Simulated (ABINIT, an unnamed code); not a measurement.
**Iridium (Fm-3m): phonons and their coupling to the electrons**

Aim: phonons of metallic Iridium (Fm-3m) and how strongly they couple to the electrons.

Main program and level: ABINIT 10.8.3; DFT PBE, scalar-relativistic, plane waves, PseudoDojo norm-conserving pseudopotentials.

Most raw output is cut from this account.

The database entry behind the starting cell differs from later determinations by our own check (0.1 to 0.3 % short, probably kX units), so it need not match the best structure at ambient conditions.

### 1. The structure

It takes space group Fm-3m (No. 225, cubic). Conventional cell: a = 3.831 Å, b = 3.831 Å, c = 3.831 Å, α = 90.00°, β = 90.00°, γ = 90.00°. Nearest to Ir lie 12 Ir at 2.71 Å.

### 2. A first look

A first run with smearing and empty bands tells whether the crystal has a gap, which decides between fixed occupations and smearing later on.

Contents of probe.abi:

```
# ground state
tolvrs 1.0d-08
prtden 1
prtwf 1

# basis, mesh and filling
ecut 30.0
ngkpt 8 8 8
nshiftk 1
shiftk 0.0 0.0 0.0
istwfk *1
occopt 7
tsmear 0.005
nband 15
nstep 100
diemac 9.0
prtebands 0
prtgsr 0

# cell and atoms
acell 3*1.0 Angstrom
rprim 
    0.0 1.9156 1.9156
    1.9156 0.0 1.9156
    1.9156 1.9156 0.0
ntypat 1
znucl 77
natom 1
typat 1
xred 
    0.0 0.0 0.0
pp_dirpath "./pseudo"
pseudos "Ir.upf"
```

On the command line:

```
$ OMP_NUM_THREADS=1 mpirun -n 16 abinit probe.abi > probe.log
```

Elapsed: 2.7 s, on 16 MPI ranks of Arm Neoverse V1, shared host.

Read from the output:

- volume per atom: 14.06 Å³
- pressure: 11.44 GPa
- gap on the k-mesh: 0 eV

No gap opens on this mesh, so smearing is kept; the printed pressure holds the stress of the finite basis too.

### 3. Relaxing the cell and atoms

The harmonic expansion needs vanishing forces, and a free crystal bears no stress, so cell and atoms are brought to rest. Stress is more sensitive to the basis than forces are: the last 3 Ha under the cutoff are smoothed with ecutsm, and the cutoff is raised above that of the later runs.

Contents of relax.abi:

```
# relaxation
ionmov 2
optcell 2
dilatmx 1.08
ntime 40
tolmxf 1.0d-05
tolvrs 1.0d-14
prtwf 0
prtden 0
chksymtnons 0

# basis, mesh and filling
ecut 38.0
ecutsm 3.0
ngkpt 12 12 12
nshiftk 1
shiftk 0.0 0.0 0.0
istwfk *1
occopt 7
tsmear 0.01
nband 15
nstep 100
diemac 1000000.0
prtebands 0
prtgsr 0

# cell and atoms
acell 3*1.0 Angstrom
rprim 
    0.0 1.9156 1.9156
    1.9156 0.0 1.9156
    1.9156 1.9156 0.0
ntypat 1
znucl 77
natom 1
typat 1
xred 
    0.0 0.0 0.0
pp_dirpath "./pseudo"
pseudos "Ir.upf"
```

On the command line:

```
$ OMP_NUM_THREADS=1 mpirun -n 16 abinit relax.abi > relax.log
```

Run time: 12 s. Hardware: 16 MPI ranks; 3.2 min of CPU time.

Relaxation path:

| step | energy less that of the first step (eV) | largest force (eV/Å) | volume (Å³) |
| --- | --- | --- | --- |
| 1 | 0.0000 | 0.0000 | 14.06 |
| 2 | -0.0127 | 0.0000 | 14.52 |
| 3 | -0.0130 | 0.0000 | 14.46 |
| 4 | -0.0130 | 0.0000 | 14.46 |

| conventional cell, symmetrised | before | after | change |
| --- | --- | --- | --- |
| a (Å) | 3.831 | 3.867 | +0.9 % |
| b (Å) | 3.831 | 3.867 | +0.9 % |
| c (Å) | 3.831 | 3.867 | +0.9 % |
| volume (Å³/atom) | 14.06 | 14.46 | +2.9 % |

The relaxed structure:

```cif
data_structure
_symmetry_space_group_name_H-M 'P 1'
_symmetry_Int_Tables_number 1
_cell_length_a 2.7347
_cell_length_b 2.7347
_cell_length_c 2.7347
_cell_angle_alpha 60.000
_cell_angle_beta 60.000
_cell_angle_gamma 60.000
_cell_volume 14.46
loop_
_atom_site_label
_atom_site_type_symbol
_atom_site_fract_x
_atom_site_fract_y
_atom_site_fract_z
_atom_site_occupancy
Ir1 Ir 0.00000 0.00000 0.00000 1
```

Numbers from this step:

| Quantity | Value |
| --- | --- |
| volume per atom | 14.46 Å³ |
| pressure | 4.59e-4 GPa |

The volume changes by +2.9 % in this run and stands +2.9 % from the first cell.

### 4. Self-consistent run for the response

The response is built on these wavefunctions, so the potential is converged far more tightly than an energy would need. Smearing stays on, as the first look found no gap above 0.3 eV.

Contents of gs.abi:

```
# ground state
tolvrs 1.0d-16
prtden 1
prtwf 1

# basis, mesh and filling
ecut 30.0
ngkpt 12 12 12
nshiftk 1
shiftk 0.0 0.0 0.0
istwfk *1
occopt 7
tsmear 0.01
nband 15
nstep 100
diemac 1000000.0
prtebands 0
prtgsr 0

# cell and atoms
acell 3*1.0 Angstrom
rprim 
    0.0 1.933734599 1.933734599
    1.933734599 0.0 1.933734599
    1.933734599 1.933734599 0.0
ntypat 1
znucl 77
natom 1
typat 1
xred 
    0.0 0.0 0.0
pp_dirpath "./pseudo"
pseudos "Ir.upf"
```

On the command line:

```
$ OMP_NUM_THREADS=1 mpirun -n 16 abinit gs.abi > gs.log
```

Wall time 4.7 s (16 MPI ranks); 72 s of CPU time.

Numbers from this step:

| Property | Result |
| --- | --- |
| pressure | -0.8694 GPa |

The cell stands at -0.87 GPa: the relaxation ran with a smoothed and higher cutoff, and the difference is a stress of the finite basis.

### 5. Linear response at Γ

At q = 0 one unit cell holds all displacements. The response is solved for single atoms along the cell's directions, and symmetry skips those that follow from others. The crystal is treated as a metal, which screens a static field, so no field response is asked.

Contents of dfpt_gamma.abi:

```

# common to the responses
getwfk_filepath "gso_WFK"
kptopt 2
nqpt 1
qpt 0.0 0.0 0.0
asr 0
chneut 0

# displacements
rfphon 1
rfatpol 1 1
rfdir 1 1 1
tolvrs 1.0d-10
prtwf 0
prtpot 1

# basis, mesh and filling
ecut 30.0
ngkpt 12 12 12
nshiftk 1
shiftk 0.0 0.0 0.0
istwfk *1
occopt 7
tsmear 0.01
nband 15
nstep 100
diemac 1000000.0
prtebands 0
prtgsr 0

# cell and atoms
acell 3*1.0 Angstrom
rprim 
    0.0 1.933734599 1.933734599
    1.933734599 0.0 1.933734599
    1.933734599 1.933734599 0.0
ntypat 1
znucl 77
natom 1
typat 1
xred 
    0.0 0.0 0.0
pp_dirpath "./pseudo"
pseudos "Ir.upf"
```

On the command line:

```
$ OMP_NUM_THREADS=1 mpirun -n 16 abinit dfpt_gamma.abi > dfpt_gamma.log
```

Elapsed: 12 s, on 16 MPI ranks.

With one atom there are acoustic modes alone, which should vanish; they come out at 2.88 cm⁻¹ in size, the error that the sum rule removes later.

### 6. Linear response on the mesh

Linear response treats each wavevector of the 6×6×6 mesh in the unit cell; the first-order potentials are kept for the electron-phonon matrix elements.

Contents of dfpt_q.abi:

```
ndtset 15

# wavevectors
qpt1 0.1666666667 0.0 0.0
qpt2 0.3333333333 0.0 0.0
qpt3 0.5 0.0 0.0
qpt4 0.1666666667 0.1666666667 0.0
qpt5 0.3333333333 0.1666666667 0.0
qpt6 0.5 0.1666666667 0.0
qpt7 -0.3333333333 0.1666666667 0.0
qpt8 -0.1666666667 0.1666666667 0.0
qpt9 0.3333333333 0.3333333333 0.0
qpt10 0.5 0.3333333333 0.0
qpt11 -0.3333333333 0.3333333333 0.0
qpt12 0.5 0.5 0.0
qpt13 0.5 0.3333333333 0.1666666667
qpt14 -0.3333333333 0.3333333333 0.1666666667
qpt15 -0.3333333333 0.5 0.1666666667

# displacements
getwfk_filepath "gso_WFK"
getwfq_filepath "gso_WFK"
kptopt 3
nqpt 1
rfphon 1
rfatpol 1 1
rfdir 1 1 1
tolvrs 1.0d-10
prtwf 0
prtpot 1

# basis, mesh and filling
ecut 30.0
ngkpt 12 12 12
nshiftk 1
shiftk 0.0 0.0 0.0
istwfk *1
occopt 7
tsmear 0.01
nband 15
nstep 100
diemac 1000000.0
prtebands 0
prtgsr 0

# cell and atoms
acell 3*1.0 Angstrom
rprim 
    0.0 1.933734599 1.933734599
    1.933734599 0.0 1.933734599
    1.933734599 1.933734599 0.0
ntypat 1
znucl 77
natom 1
typat 1
xred 
    0.0 0.0 0.0
pp_dirpath "./pseudo"
pseudos "Ir.upf"
```

On the command line:

```
$ OMP_NUM_THREADS=1 mpirun -n 16 abinit dfpt_q.abi > dfpt_q.log
```

Elapsed: 33 min, on 16 MPI ranks.

Numbers from this step:

- lowest mode on the q mesh (acoustic ones at the zone centre apart): 68.17 cm⁻¹

Frequencies (cm⁻¹) before the sum rule at the irreducible wavevectors but Γ, which is solved apart; negative means imaginary. Frequencies by wavevector:

| q (fractions) | star | mode 1 | mode 2 | mode 3 |
| --- | --- | --- | --- | --- |
| 0.1667 0 0 | 8 | 68.17 | 68.17 | 126.4 |
| 0.3333 0 0 | 8 | 97.89 | 97.89 | 183.6 |
| 0.5 0 0 | 4 | 113.7 | 113.7 | 193.5 |
| 0.1667 0.1667 0 | 6 | 86.98 | 86.98 | 135.7 |
| 0.3333 0.1667 0 | 24 | 112.1 | 133.4 | 172.4 |
| 0.5 0.1667 0 | 24 | 126.5 | 137.8 | 185 |
| -0.3333 0.1667 0 | 24 | 118.6 | 137.3 | 182.6 |
| -0.1667 0.1667 0 | 12 | 106.4 | 120.8 | 160.1 |
| 0.3333 0.3333 0 | 6 | 128 | 128 | 186.6 |
| 0.5 0.3333 0 | 24 | 134.4 | 154.8 | 182.7 |
| -0.3333 0.3333 0 | 12 | 122.6 | 152.2 | 160.4 |
| 0.5 0.5 0 | 3 | 141.3 | 141.3 | 191.1 |
| 0.5 0.3333 0.1667 | 24 | 144.5 | 149.6 | 177.8 |
| -0.3333 0.3333 0.1667 | 24 | 148.8 | 150.5 | 168.1 |
| -0.3333 0.5 0.1667 | 12 | 153.2 | 158.6 | 173.9 |

### 7. Interpolated phonon bands

anaddb transforms the dynamical matrices to force constants and back along the path; points of the mesh come back as solved, but for the sum rule and, in polar crystals, the LO-TO term at Γ; the rest is interpolation.

Contents of anaddb.abi:

```
ddb_filepath "all_DDB"
output_file "anaddb.abo"
outdata_prefix "anaddb"
ifcflag 1
ngqpt 6 6 6
nqshft 1
q1shft 0.0 0.0 0.0
asr 1
chneut 0
dipdip 0
dipquad 0
quadquad 0
enunit 0
eivec 0
nph1l 62
qph1l 
    0.0 0.0 0.0 1.0
    0.05 0.0 0.05 1.0
    0.1 0.0 0.1 1.0
    0.15 0.0 0.15 1.0
    0.2 0.0 0.2 1.0
    0.25 0.0 0.25 1.0
    0.3 0.0 0.3 1.0
    0.35 0.0 0.35 1.0
    0.4 0.0 0.4 1.0
    0.45 0.0 0.45 1.0
    0.5 0.0 0.5 1.0
    0.5125 0.025 0.5125 1.0
    0.525 0.05 0.525 1.0
    0.5375 0.075 0.5375 1.0
    0.55 0.1 0.55 1.0
    0.5625 0.125 0.5625 1.0
    0.575 0.15 0.575 1.0
    0.5875 0.175 0.5875 1.0
    0.6 0.2 0.6 1.0
    0.6125 0.225 0.6125 1.0
    0.625 0.25 0.625 1.0
    0.375 0.375 0.75 1.0
    0.3375 0.3375 0.675 1.0
    0.3 0.3 0.6 1.0
    0.2625 0.2625 0.525 1.0
    0.225 0.225 0.45 1.0
    0.1875 0.1875 0.375 1.0
    0.15 0.15 0.3 1.0
    0.1125 0.1125 0.225 1.0
    0.075 0.075 0.15 1.0
    0.0375 0.0375 0.075 1.0
    0.0 0.0 0.0 1.0
    0.05 0.05 0.05 1.0
    0.1 0.1 0.1 1.0
    0.15 0.15 0.15 1.0
    0.2 0.2 0.2 1.0
    0.25 0.25 0.25 1.0
    0.3 0.3 0.3 1.0
    0.35 0.35 0.35 1.0
    0.4 0.4 0.4 1.0
    0.45 0.45 0.45 1.0
    0.5 0.5 0.5 1.0
    0.5 0.475 0.525 1.0
    0.5 0.45 0.55 1.0
    0.5 0.425 0.575 1.0
    0.5 0.4 0.6 1.0
    0.5 0.375 0.625 1.0
    0.5 0.35 0.65 1.0
    0.5 0.325 0.675 1.0
    0.5 0.3 0.7 1.0
    0.5 0.275 0.725 1.0
    0.5 0.25 0.75 1.0
    0.5 0.225 0.725 1.0
    0.5 0.2 0.7 1.0
    0.5 0.175 0.675 1.0
    0.5 0.15 0.65 1.0
    0.5 0.125 0.625 1.0
    0.5 0.1 0.6 1.0
    0.5 0.075 0.575 1.0
    0.5 0.05 0.55 1.0
    0.5 0.025 0.525 1.0
    0.5 0.0 0.5 1.0
```

Contents of mrgddb.in:

```
all_DDB
merged
16
dfpt_gammao_DDB
dfpt_qo_DS1_DDB
dfpt_qo_DS2_DDB
dfpt_qo_DS3_DDB
dfpt_qo_DS4_DDB
dfpt_qo_DS5_DDB
dfpt_qo_DS6_DDB
dfpt_qo_DS7_DDB
dfpt_qo_DS8_DDB
dfpt_qo_DS9_DDB
dfpt_qo_DS10_DDB
dfpt_qo_DS11_DDB
dfpt_qo_DS12_DDB
dfpt_qo_DS13_DDB
dfpt_qo_DS14_DDB
dfpt_qo_DS15_DDB
```

On the command line:

```
$ mrgddb < mrgddb.in > mrgddb.log
$ OMP_NUM_THREADS=1 anaddb anaddb.abi > anaddb.log
```

Run time: 0.56 s. Hardware: 1 thread.

This step gave:

- lowest frequency on the path: 0 cm⁻¹

Anaddb. Phonon branches along the path, in cm⁻¹:

| point | branch 1 | branch 2 | branch 3 |
| --- | --- | --- | --- |
| Γ | 0 | 0 | 0 |
| halfway | 111 | 111 | 171 |
| X | 141 | 141 | 191 |
| halfway | 136 | 154 | 183 |
| U | 127 | 159 | 164 |
| jump to K | 127 | 159 | 164 |
| halfway | 113 | 129 | 170 |
| Γ | 0 | 0 | 0 |
| halfway | 85 | 85 | 164 |
| L | 114 | 114 | 194 |
| halfway | 140 | 140 | 175 |
| W | 157 | 167 | 167 |
| halfway | 150 | 153 | 179 |
| X | 141 | 141 | 191 |

All branches are real along the path.

### 8. Sums over the zone

Sums over the zone need many more wavevectors than were solved, so the interpolation is sampled on a dense mesh.

Contents of anaddb.abi:

```
ddb_filepath "all_DDB"
output_file "anaddb.abo"
outdata_prefix "anaddb"
ifcflag 1
ngqpt 6 6 6
nqshft 1
q1shft 0.0 0.0 0.0
asr 1
chneut 0
dipdip 0
dipquad 0
quadquad 0
prtdos 2
ng2qpt 20 20 20
dosdeltae 4.5563e-06
ntemper 11
temperinc 100.0
tempermin 0.0
```

On the command line:

```
$ OMP_NUM_THREADS=1 anaddb anaddb.abi > anaddb.log
```

Elapsed: 0.71 s, on 1 thread.

Numbers from this step:

| Quantity | Value |
| --- | --- |
| share of modes beyond 3i cm⁻¹ on the dense interpolated mesh | 0 |
| zero-point energy per atom | 26.93 meV |
| heat capacity at 300 K | 23.93 J/(mol atoms K) |
| vibrational entropy at 300 K | 35.10 J/(mol atoms K) |

Tetrahedra. Table of phonon density of states by wavenumber; read off at these points:

| wavenumber (cm⁻¹) | phonon density of states (1/cm⁻¹/cell) |
| --- | --- |
| 0 | 0 |
| 10 | 1.0e-5 |
| 20 | 5.0e-5 |
| 30 | 2.4e-4 |
| 40 | 4.2e-4 |
| 50 | 8.2e-4 |
| 60 | 0.00132 |
| 70 | 0.00213 |
| 80 | 0.00345 |
| 90 | 0.00555 |
| 100 | 0.00889 |
| 110 | 0.0146 |
| 120 | 0.0258 |
| 130 | 0.0400 |
| 140 | 0.0472 |
| 150 | 0.0417 |
| 160 | 0.0119 |
| 170 | 0.0277 |
| 180 | 0.0534 |
| 190 | 0.0128 |
| 200 | 0 |

Harmonic thermodynamic functions per atom, summed over the density of states scaled to three modes an atom; melting is ignored. Thermodynamic functions:

| T (K) | F_vib (meV/atom) | S (J/mol-atom/K) | C_V (J/mol-atom/K) |
| --- | --- | --- | --- |
| 0 | 26.93 | 0 | 0 |
| 50 | 26.62 | 2.567 | 7.38 |
| 100 | 23.06 | 11.35 | 17.53 |
| 200 | 3.36 | 25.61 | 22.75 |
| 300 | -28.39 | 35.1 | 23.93 |
| 400 | -68.54 | 42.06 | 24.37 |
| 500 | -115.1 | 47.52 | 24.57 |
| 600 | -166.7 | 52.01 | 24.68 |
| 700 | -222.6 | 55.82 | 24.75 |
| 800 | -282.2 | 59.13 | 24.8 |
| 900 | -345.1 | 62.05 | 24.83 |
| 1000 | -410.8 | 64.67 | 24.85 |

At 300 K the heat capacity has reached 96 % of the Dulong-Petit value.

### 9. Levels on a dense mesh

The coupling is a sum over pairs of states at the Fermi level and needs a much denser mesh than the density does.

Contents of nscf.abi:

```
# bands on a dense mesh
iscf -2
getden_filepath "gso_DEN"
tolwfr 1.0d-16
nbdbuf 2
prtwf 1

# basis, mesh and filling
ecut 30.0
ngkpt 24 24 24
nshiftk 1
shiftk 0.0 0.0 0.0
istwfk *1
occopt 7
tsmear 0.01
nband 15
nstep 100
diemac 1000000.0
prtebands 0
prtgsr 0

# cell and atoms
acell 3*1.0 Angstrom
rprim 
    0.0 1.933734599 1.933734599
    1.933734599 0.0 1.933734599
    1.933734599 1.933734599 0.0
ntypat 1
znucl 77
natom 1
typat 1
xred 
    0.0 0.0 0.0
pp_dirpath "./pseudo"
pseudos "Ir.upf"
```

On the command line:

```
$ OMP_NUM_THREADS=1 mpirun -n 16 abinit nscf.abi > nscf.log
```

The job ended after 12 s (16 MPI ranks; 3 min of CPU time).

### 10. Coupling on the Fermi surface

The double-delta sum over the Fermi surface is done by tetrahedra, which need no width.

Contents of eph.abi:

```
# electron-phonon driver
optdriver 7
eph_task 1
getwfk_filepath "nscfo_WFK"
getddb_filepath "all_DDB"
getdvdb_filepath "all_DVDB"
ddb_ngqpt 6 6 6
eph_intmeth 2
eph_fsewin 0.15
symdynmat 0
dipdip 0
dipquad 0
quadquad 0
ph_ngqpt 18 18 18
ph_nqshift 1
ph_qshift 0.0 0.0 0.0
ph_intmeth 1
ph_smear 3.0 meV
ph_ndivsm 8
ph_nqpath 3
ph_qpath 
    0.0 0.0 0.0
    0.5 0.0 0.5
    0.625 0.25 0.625
prtphdos 0

# basis, mesh and filling
ecut 30.0
ngkpt 24 24 24
nshiftk 1
shiftk 0.0 0.0 0.0
istwfk *1
occopt 7
tsmear 0.01
nband 15
nstep 100
diemac 1000000.0
prtebands 0
prtgsr 0

# cell and atoms
acell 3*1.0 Angstrom
rprim 
    0.0 1.933734599 1.933734599
    1.933734599 0.0 1.933734599
    1.933734599 1.933734599 0.0
ntypat 1
znucl 77
natom 1
typat 1
xred 
    0.0 0.0 0.0
pp_dirpath "./pseudo"
pseudos "Ir.upf"
```

On the command line:

```
$ mrgdv merge all_DVDB dfpt_gammao_POT1 dfpt_qo_DS10_POT1 dfpt_qo_DS10_POT2 dfpt_qo_DS10_POT3 dfpt_qo_DS11_POT1 dfpt_qo_DS11_POT3 dfpt_qo_DS12_POT1 dfpt_qo_DS13_POT1 dfpt_qo_DS13_POT2 dfpt_qo_DS14_POT1 dfpt_qo_DS14_POT2 dfpt_qo_DS14_POT3 dfpt_qo_DS15_POT1 dfpt_qo_DS15_POT2 dfpt_qo_DS1_POT1 dfpt_qo_DS1_POT2 dfpt_qo_DS2_POT1 dfpt_qo_DS2_POT2 dfpt_qo_DS3_POT1 dfpt_qo_DS3_POT2 dfpt_qo_DS4_POT1 dfpt_qo_DS5_POT1 dfpt_qo_DS5_POT2 dfpt_qo_DS5_POT3 dfpt_qo_DS6_POT1 dfpt_qo_DS6_POT2 dfpt_qo_DS6_POT3 dfpt_qo_DS7_POT1 dfpt_qo_DS7_POT2 dfpt_qo_DS7_POT3 dfpt_qo_DS8_POT1 dfpt_qo_DS8_POT3 dfpt_qo_DS9_POT1
$ OMP_NUM_THREADS=1 mpirun -n 16 abinit eph.abi > eph.log
```

Elapsed: 65 s, on 16 MPI ranks.

Numbers from this step:

| Property | Result |
| --- | --- |
| electron-phonon coupling constant | 0.4094 |
| density of states at the Fermi level | 0.9360 states/eV/cell |
| logarithmic mean frequency weighted by the coupling | 208.9 K |

Couplings of single modes at the solved wavevectors; frequencies and widths converted from Hartree. Mode couplings, the first 40 of 45 rows:

| q (fractions) | mode | frequency (cm⁻¹) | lambda | linewidth (GHz) |
| --- | --- | --- | --- | --- |
| 0.1667 0 0 | 1 | 68.2 | 0.0532 | 2.71 |
| 0.1667 0 0 | 2 | 68.2 | 0.0532 | 2.71 |
| 0.1667 0 0 | 3 | 126.5 | 0.0439 | 7.67 |
| 0.3333 0 0 | 1 | 97.9 | 0.1956 | 20.5 |
| 0.3333 0 0 | 2 | 97.9 | 0.1948 | 20.41 |
| 0.3333 0 0 | 3 | 183.6 | 0.1316 | 48.48 |
| 0.5 0 0 | 1 | 113.8 | 0.1812 | 25.65 |
| 0.5 0 0 | 2 | 113.8 | 0.1808 | 25.58 |
| 0.5 0 0 | 3 | 193.5 | 0.0799 | 32.7 |
| 0.1667 0.1667 0 | 1 | 87 | 0.0482 | 3.99 |
| 0.1667 0.1667 0 | 2 | 87 | 0.0485 | 4.01 |
| 0.1667 0.1667 0 | 3 | 135.7 | 0.0259 | 5.22 |
| 0.3333 0.1667 0 | 1 | 112.2 | 0.0989 | 13.6 |
| 0.3333 0.1667 0 | 2 | 133.4 | 0.0256 | 4.97 |
| 0.3333 0.1667 0 | 3 | 172.4 | 0.0819 | 26.6 |
| 0.5 0.1667 0 | 1 | 126.6 | 0.1161 | 20.33 |
| 0.5 0.1667 0 | 2 | 137.9 | 0.1944 | 40.38 |
| 0.5 0.1667 0 | 3 | 185 | 0.1309 | 48.99 |
| -0.3333 0.1667 0 | 1 | 118.7 | 0.1623 | 24.97 |
| -0.3333 0.1667 0 | 2 | 137.3 | 0.1627 | 33.55 |
| -0.3333 0.1667 0 | 3 | 182.6 | 0.1316 | 47.96 |
| -0.1667 0.1667 0 | 1 | 106.4 | 0.021 | 2.6 |
| -0.1667 0.1667 0 | 2 | 120.9 | 0.0358 | 5.72 |
| -0.1667 0.1667 0 | 3 | 160.1 | 0.0844 | 23.64 |
| 0.3333 0.3333 0 | 1 | 128 | 0.148 | 26.5 |
| 0.3333 0.3333 0 | 2 | 128 | 0.145 | 25.97 |
| 0.3333 0.3333 0 | 3 | 186.6 | 0.1099 | 41.83 |
| 0.5 0.3333 0 | 1 | 134.5 | 0.206 | 40.71 |
| 0.5 0.3333 0 | 2 | 154.8 | 0.1872 | 49.03 |
| 0.5 0.3333 0 | 3 | 182.7 | 0.1376 | 50.18 |
| -0.3333 0.3333 0 | 1 | 122.6 | 0.2756 | 45.28 |
| -0.3333 0.3333 0 | 2 | 152.2 | 0.2282 | 57.77 |
| -0.3333 0.3333 0 | 3 | 160.5 | 0.2476 | 69.66 |
| 0.5 0.5 0 | 1 | 141.3 | 0.0749 | 16.34 |
| 0.5 0.5 0 | 2 | 141.3 | 0.0749 | 16.34 |
| 0.5 0.5 0 | 3 | 191.1 | 0.2794 | 111.5 |
| 0.5 0.3333 0.1667 | 1 | 144.5 | 0.1102 | 25.16 |
| 0.5 0.3333 0.1667 | 2 | 149.6 | 0.0529 | 12.94 |
| 0.5 0.3333 0.1667 | 3 | 177.8 | 0.1056 | 36.49 |
| -0.3333 0.3333 0.1667 | 1 | 148.8 | 0.2776 | 67.18 |

ω_log is not in the output file: it is worked out here from the mode couplings with the weights of the stars. The run also writes an interpolated α²F; it is smeared by 3 meV, which distorts soft spectra, and is not used here.

λ sums to 0.41 on the q mesh, where the acoustic modes at Γ count as zero; the strongest single coupling, 0.28, is that of mode 3 at q = (0.5 0.5 0) (the Gaussian sums give totals of 0.42 and 0.42).

### 11. Electron-phonon sums

The same sum with Gaussians of 0.14 eV shows how far λ hangs on the way of summing.

eph.abi: that of step 10 with these lines changed.

```diff
@@ -7,3 +7,4 @@
 ddb_ngqpt 6 6 6
-eph_intmeth 2
+eph_intmeth 1
+eph_fsmear 0.005
 eph_fsewin 0.15
```

On the command line:

```
$ OMP_NUM_THREADS=1 mpirun -n 16 abinit eph.abi > eph.log
```

Elapsed: 2 min, on 16 MPI ranks; 32 min of CPU time.

Read from the output:

| Property | Result |
| --- | --- |
| electron-phonon coupling constant | 0.4184 |

Couplings of single modes at the solved wavevectors; frequencies and widths converted from Hartree. Mode couplings, the first 40 of 45 rows:

| q (fractions) | mode | frequency (cm⁻¹) | lambda | linewidth (GHz) |
| --- | --- | --- | --- | --- |
| 0.1667 0 0 | 1 | 68.2 | 0.048 | 2.44 |
| 0.1667 0 0 | 2 | 68.2 | 0.048 | 2.44 |
| 0.1667 0 0 | 3 | 126.5 | 0.0525 | 9.18 |
| 0.3333 0 0 | 1 | 97.9 | 0.1977 | 20.73 |
| 0.3333 0 0 | 2 | 97.9 | 0.1977 | 20.73 |
| 0.3333 0 0 | 3 | 183.6 | 0.1149 | 42.35 |
| 0.5 0 0 | 1 | 113.8 | 0.1441 | 20.4 |
| 0.5 0 0 | 2 | 113.8 | 0.1441 | 20.4 |
| 0.5 0 0 | 3 | 193.5 | 0.0754 | 30.87 |
| 0.1667 0.1667 0 | 1 | 87 | 0.0501 | 4.15 |
| 0.1667 0.1667 0 | 2 | 87 | 0.0501 | 4.15 |
| 0.1667 0.1667 0 | 3 | 135.7 | 0.0134 | 2.7 |
| 0.3333 0.1667 0 | 1 | 112.2 | 0.1125 | 15.47 |
| 0.3333 0.1667 0 | 2 | 133.4 | 0.0314 | 6.1 |
| 0.3333 0.1667 0 | 3 | 172.4 | 0.0928 | 30.16 |
| 0.5 0.1667 0 | 1 | 126.6 | 0.1193 | 20.88 |
| 0.5 0.1667 0 | 2 | 137.9 | 0.213 | 44.23 |
| 0.5 0.1667 0 | 3 | 185 | 0.1309 | 48.97 |
| -0.3333 0.1667 0 | 1 | 118.7 | 0.1683 | 25.9 |
| -0.3333 0.1667 0 | 2 | 137.3 | 0.138 | 28.45 |
| -0.3333 0.1667 0 | 3 | 182.6 | 0.1365 | 49.75 |
| -0.1667 0.1667 0 | 1 | 106.4 | 0.0239 | 2.96 |
| -0.1667 0.1667 0 | 2 | 120.9 | 0.0401 | 6.4 |
| -0.1667 0.1667 0 | 3 | 160.1 | 0.0941 | 26.36 |
| 0.3333 0.3333 0 | 1 | 128 | 0.1465 | 26.24 |
| 0.3333 0.3333 0 | 2 | 128 | 0.1465 | 26.24 |
| 0.3333 0.3333 0 | 3 | 186.6 | 0.1103 | 41.95 |
| 0.5 0.3333 0 | 1 | 134.5 | 0.1846 | 36.48 |
| 0.5 0.3333 0 | 2 | 154.8 | 0.1608 | 42.14 |
| 0.5 0.3333 0 | 3 | 182.7 | 0.1296 | 47.27 |
| -0.3333 0.3333 0 | 1 | 122.6 | 0.2801 | 46.03 |
| -0.3333 0.3333 0 | 2 | 152.2 | 0.2707 | 68.52 |
| -0.3333 0.3333 0 | 3 | 160.5 | 0.3332 | 93.77 |
| 0.5 0.5 0 | 1 | 141.3 | 0.1815 | 39.63 |
| 0.5 0.5 0 | 2 | 141.3 | 0.1815 | 39.63 |
| 0.5 0.5 0 | 3 | 191.1 | 0.1951 | 77.87 |
| 0.5 0.3333 0.1667 | 1 | 144.5 | 0.1222 | 27.9 |
| 0.5 0.3333 0.1667 | 2 | 149.6 | 0.0579 | 14.16 |
| 0.5 0.3333 0.1667 | 3 | 177.8 | 0.0996 | 34.43 |
| -0.3333 0.3333 0.1667 | 1 | 148.8 | 0.2917 | 70.57 |

ω_log is not in the output file: it is worked out here from the mode couplings with the weights of the stars. The run also writes an interpolated α²F; it is smeared by 3 meV, which distorts soft spectra, and is not used here.

λ sums to 0.42 on the q mesh, where the acoustic modes at Γ count as zero, against 0.41 by tetrahedra; the strongest single coupling, 0.33, is that of mode 3 at q = (-0.3333 0.3333 0).

[end of part 1 of 2]

[Host names and launcher messages were left out of these logs when they were recorded.]

[Logs are printed without paths, hosts, clocks, repeated set-up lines and the standing remarks that a program may print on its own settings, such as how far it seeks lower states.]

[Hosts, paths, dates, database ids (printed as entryN), source tags and the programs' standing remarks are cut or masked in the printed files.]
